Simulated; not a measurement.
λ, α²F and ρ(T) of P2W (Cmc2_1). Symmetry: Cmc2_1, No. 36, orthorhombic system. Conventional cell: a = 3.134 Å, b = 11.082 Å, c = 4.930 Å, α = 90.00°, β = 90.00°, γ = 90.00°. P has 1 P at 2.15 Å and 4 W at 2.46 to 2.47 Å nearest. P has 1 P at 2.15 Å and 3 W at 2.47 Å nearest. Nearest to W lie 7 P at 2.46 to 2.47 Å. Farther neighbours are not listed. The calculation used DFT LDA, scalar-relativistic, plane waves, PAW; PAW set soft_1, with cutoff 420 eV, 8×8×4 k-mesh, Methfessel-Paxton occupations, smearing width 0.2 eV, 20×20×12 scattering mesh, 2×2×2 q-mesh, PAW set soft 1 in one of its runs. The run is LDA, q 2×2×2, k 8×8×4, scattering 20×20×12 (scattering mesh 20×20×12) and the coupling constant λ is 0.174. The log mean phonon energy ħω_log is 26.8 meV. The states at the Fermi level are 0.543 states/eV/spin/cell and the resistivity at 300 K is 33.1, 47.8, 24.6 μΩ cm (xx, yy, zz). The Drude plasma energy is 2.38, 1.98, 2.61 eV (xx, yy, zz) and the resistivity times mean free path is 37.9, 75.7, 30.1 × 10⁻¹⁶ Ω m² (xx, yy, zz). The Hall coefficient at 300 K is -221, -58, -256 (field along x, y, z) × 10⁻¹¹ m³/C. The change between its two finest scattering meshes is λ 0 %, resistivity at 300 K 11 %. The time of that run is 5.4 min. It took 7 runs, 15 min in all on 8 threads of Arm Neoverse V2, shared host (the runs of this entry). On the last rung that gave a resistivity at the base settings (q 2×2×2, k 8×8×4, scattering 20×20×12), P2W (Cmc2_1) has λ = 0.17 and a phonon-limited resistivity of 35.2 μΩ cm at 300 K. The Sommerfeld coefficient follows from γ = (π²/3) k_B² N(E_F)(1 + λ) with both spins counted, 1.50 with the factor and 1.28 without (mJ/(mol K²), run with scattering mesh 20×20×12). The program's warnings: phonon interpolation lacks quadrupole term. The resistivity is not converged: the component that moves most changes by 11 % between the two finest meshes at 300 K. No spin–orbit coupling, which matters for W. In the run quoted no mode is imaginary at the wavevectors of the 2×2×2 mesh; wavevectors off that mesh are interpolated. Only scattering by harmonic phonons counts; impurities, grain boundaries and thermal expansion are left out.

```
P W
1.0
     1.56713   -5.54115    0.00000
     1.56713    5.54115    0.00000
     0.00000    0.00000    4.92964
P W
4 2
Direct
  0.57003 0.42997 0.11751
  0.42997 0.57003 0.61751
  0.70292 0.29708 0.79937
  0.29708 0.70292 0.29937
  0.90672 0.09328 0.00012
  0.09328 0.90672 0.50012
```

[Logs are printed without paths, hosts, clocks, repeated set-up lines and the standing remarks that a program may print on its own settings, such as how far it seeks lower states.]

[Hosts, paths, dates, database ids (printed as entryN), source tags and the programs' standing remarks are cut or masked in the printed files.]
